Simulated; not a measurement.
## HfN (F-43m): phonon inputs changed

Aim: a phonon run on HfN (F-43m) at the usual settings, then tests of other inputs against it.

Calculated with an electronic-structure code; DFT PBEsol, scalar-relativistic, plane waves, PAW.

Report form: the programs' logs are mostly left out.

## (1) The starting structure

The structure is cubic, space group F-43m (No. 216). The conventional cell has a = 4.867 Å, b = 4.867 Å, c = 4.867 Å, α = 90.00°, β = 90.00°, γ = 90.00°. Hf has 4 N at 2.11 Å nearest. Nearest to N lie 4 Hf at 2.11 Å. Farther neighbours and most contacts between anions are not listed.

## (2) Linear response at the zone centre

The cell comes from relaxations at this level that are not shown. The zone centre comes first: it holds the modes that light can see, as far as symmetry allows. No field response is asked, since the mesh shows no gap.

input.yaml reads:

```yaml
crystal:
  lattice:
    - [0.0, 2.4333767295, 2.4333767295]
    - [2.4333767295, 0.0, 2.4333767295]
    - [2.4333767295, 2.4333767295, 0.0]
  atoms:
    - { symbol: Hf, position: [0.0, 0.0, 0.0] }
    - { symbol: "N", position: [0.75, 0.75, 0.75] }
kpoints:
  mp_grid: { grid: [16, 16, 16] }
hamiltonian:
  xc: pbesol
scf:
  occupations: { method: methfessel_paxton, width: 0.15 }
output:
  eigenvalues: true
phonons:
  method: dfpt
```

On the command line:

```console
$ dft run input.yaml --threads 4 --pin off --max-ram 7168MiB --backend cpu --events-out ev --progress --plain --runs-dir out
```

Elapsed: 17 s, on 4 threads of Arm Neoverse V2, shared host; peak memory 0.85 GiB; 62 s of CPU time.

Numbers from this step:

```
volume per atom                                         : 14.41 Å³
gap on the k-mesh                                       : 0 eV
sum-rule residual before enforcement                    : 2.19e-5 eV/Å²
point group                                             : -43m
highest optical mode at the zone centre (no LO-TO term) : 523.7 cm⁻¹
lowest optical zone-centre mode                         : 523.7 cm⁻¹
```

Patterns of degenerate modes are one choice out of their space. Modes at Γ, with each element's share of the kinetic energy:

| mode | frequency (cm⁻¹) | symmetry | Hf % | N % |
| --- | --- | --- | --- | --- |
| 1 | 0.0 | acoustic | 93 | 7 |
| 2 | 0.0 | acoustic | 93 | 7 |
| 3 | 0.0 | acoustic | 93 | 7 |
| 4 | 523.7 | T2 | 7 | 93 |
| 5 | 523.7 | T2 | 7 | 93 |
| 6 | 523.7 | T2 | 7 | 93 |

Displacements in mode 4 (523.7 cm⁻¹), the largest set to 1:
```
Hf1  0.00 -0.08  0.00
N2   0.00  1.00  0.01
```

Before it was imposed, the acoustic sum rule was missed by 2.2e-5 eV/Å². Small misses are needed for a sound result but don't prove that mesh and cutoff are converged. The lowest optical mode is real, 524 cm⁻¹.

## (3) The dispersion

Stability and thermal properties need the whole zone. Linear response on a 4×4×4 q mesh gives force constants as far as a supercell of that size would.

Edit input.yaml of step 2 so:

```diff
@@ -18 +18,8 @@
   method: dfpt
+  qmesh: [4, 4, 4]
+  temperatures: { t_max: 1000, t_step: 50 }
+  qpath:
+    path:
+      - [[0.0, 0.0, 0.0], [-0.5, -0.5, 0.0], [-0.375, -0.375, 0.25]]
+      - [[-0.375, 0.0, 0.375], [0.0, 0.0, 0.0], [0.0, 0.0, 0.5], [-0.5, -0.25, 0.25], [-0.5, -0.5, 0.0]]
+    npoints: 10
```

It took 12 min on 4 threads; peak memory 4.3 GiB.

Numbers from this step:

| Quantity | Value |
| --- | --- |
| sum-rule residual before enforcement | 2.27e-5 eV/Å² |
| lowest frequency on the path | 0 cm⁻¹ |
| highest frequency on the path or at a solved wavevector | 613.7 cm⁻¹ |
| mean frequency | 321.3 cm⁻¹ |
| Debye temperature (second moment) | 708 K |
| logarithmic mean frequency | 242.2 cm⁻¹ |
| lowest mode on the q mesh (acoustic modes at Γ apart) | 71.46 cm⁻¹ |
| zero-point energy per atom | 59.76 meV |
| heat capacity at 300 K | 19.67 J/(mol atoms K) |
| vibrational entropy at 300 K | 24.23 J/(mol atoms K) |
| edges of the widest gap between branches, on path and mesh | 196.9, 493.8 cm⁻¹ |

Frequencies (cm⁻¹) solved at each irreducible wavevector; negative means imaginary. Frequencies by wavevector, by row:

| q in reciprocal lattice units | star | mode 1 | mode 2 | mode 3 | mode 4 | mode 5 | mode 6 |
| --- | --- | --- | --- | --- | --- | --- | --- |
| 0 0 0 | 1 | 0 | 0 | 0 | 523.7 | 523.7 | 523.7 |
| 0 0 0.25 | 8 | 71.5 | 71.5 | 136.5 | 498.5 | 513.6 | 513.6 |
| 0 0 -0.5 | 4 | 98.2 | 98.2 | 175.9 | 512.2 | 512.2 | 530.1 |
| 0 0.25 0.25 | 6 | 87.7 | 87.7 | 136.7 | 508.6 | 508.6 | 510.7 |
| 0 0.25 -0.5 | 24 | 90.5 | 110.5 | 185.4 | 505.9 | 513.3 | 559.8 |
| 0 0.25 -0.25 | 12 | 79.2 | 97.2 | 180.9 | 514.2 | 519.7 | 532.2 |
| 0 -0.5 -0.5 | 3 | 121.6 | 121.6 | 177.6 | 504.5 | 504.5 | 613.7 |
| 0.25 -0.5 -0.25 | 6 | 77.6 | 136 | 196.9 | 503.2 | 523.8 | 588.8 |

Symmetry leaves 8 wavevectors to solve. The lowest mode among them, the acoustic zeros apart, lies at q = (0, 0, 0.25) and is real, 71.5 cm⁻¹.

## (4) Test: another q mesh

The change under test: another q mesh. The response couples k to k + q. Against the base run the input also has a cap on SCF iterations.

Edit input.yaml of step 3 so:

```diff
@@ -14,2 +14,3 @@
   occupations: { method: methfessel_paxton, width: 0.15 }
+  max_iter: 70
 output:
@@ -18,3 +19,3 @@
   method: dfpt
-  qmesh: [4, 4, 4]
+  qmesh: [3, 3, 3]
   temperatures: { t_max: 1000, t_step: 50 }
```

The job ended after 8 s (4 threads; peak memory 0.82 GiB).

The run ended with an error after its SCF cycle had converged; no result of it is taken.

The fault put into the input: a q mesh that the k mesh doesn't hold.

## (5) Test: a typed displacement of 0.08 Å

The change under test: a typed displacement of 0.08 Å. A short step drowns in force noise and a long one picks up anharmonic terms. Against the base run the input also has finite displacements, to which this key belongs, in place of linear response, in a 2×2×2 supercell.

Edit input.yaml of step 4 so:

```diff
@@ -14,3 +14,2 @@
   occupations: { method: methfessel_paxton, width: 0.15 }
-  max_iter: 70
 output:
@@ -18,4 +17,4 @@
 phonons:
-  method: dfpt
-  qmesh: [3, 3, 3]
+  method: fd
+  supercell: [2, 2, 2]
   temperatures: { t_max: 1000, t_step: 50 }
@@ -26 +25,2 @@
     npoints: 10
+  amplitude: 0.08
```

Elapsed: 1.9 min, on 4 threads; peak memory 2.8 GiB.

The run was cut off at the time limit after its SCF cycle had converged; no result of it is taken.

The program's message: “Warning: RAYON”

## (6) Test: a typed displacement of 0.03 Å

The change under test: a typed displacement of 0.03 Å. A short step drowns in force noise and a long one picks up anharmonic terms. Against the base run the input also has finite displacements, to which this key belongs, in place of linear response, in a 2×2×2 supercell.

Edit input.yaml of step 5 so:

```diff
@@ -25,2 +25,2 @@
     npoints: 10
-  amplitude: 0.08
+  amplitude: 0.03
```

Run time: 1.9 min. Hardware: 4 threads; peak memory 2.8 GiB.

The run was cut off at the time limit after its SCF cycle had converged; no result of it is taken.

The program's message: “Warning: RAYON”

## (7) Summary of results

```json
{
 "highest optical mode at the zone centre (no LO-TO term), base": "524 cm⁻¹",
 "lowest optical zone-centre mode, base": "524 cm⁻¹"
}
```

With another q mesh the run ended with an error: a q mesh that the k mesh doesn't hold. With a typed displacement of 0.08 Å the run was stopped at its time limit after 113 s, which says nothing on the setting. With a typed displacement of 0.03 Å the run was stopped at its time limit after 113 s, which says nothing on the setting. With no gap, or one that is small against the smearing, the frequencies hang on the k mesh and the smearing, most of all near Kohn anomalies. The phonon runs are without spin polarisation, although the cell has an odd electron count. Spin-orbit coupling is left out, which can matter for the heavy elements here. These are harmonic frequencies at zero temperature: anharmonic shifts, linewidths and thermal expansion are left out.

[Logs are printed without paths, hosts, clocks, repeated set-up lines and the standing remarks that a program may print on its own settings, such as how far it seeks lower states.]

[Hosts, paths, dates, database ids (printed as entryN), source tags and the programs' standing remarks are cut or masked in the printed files.]
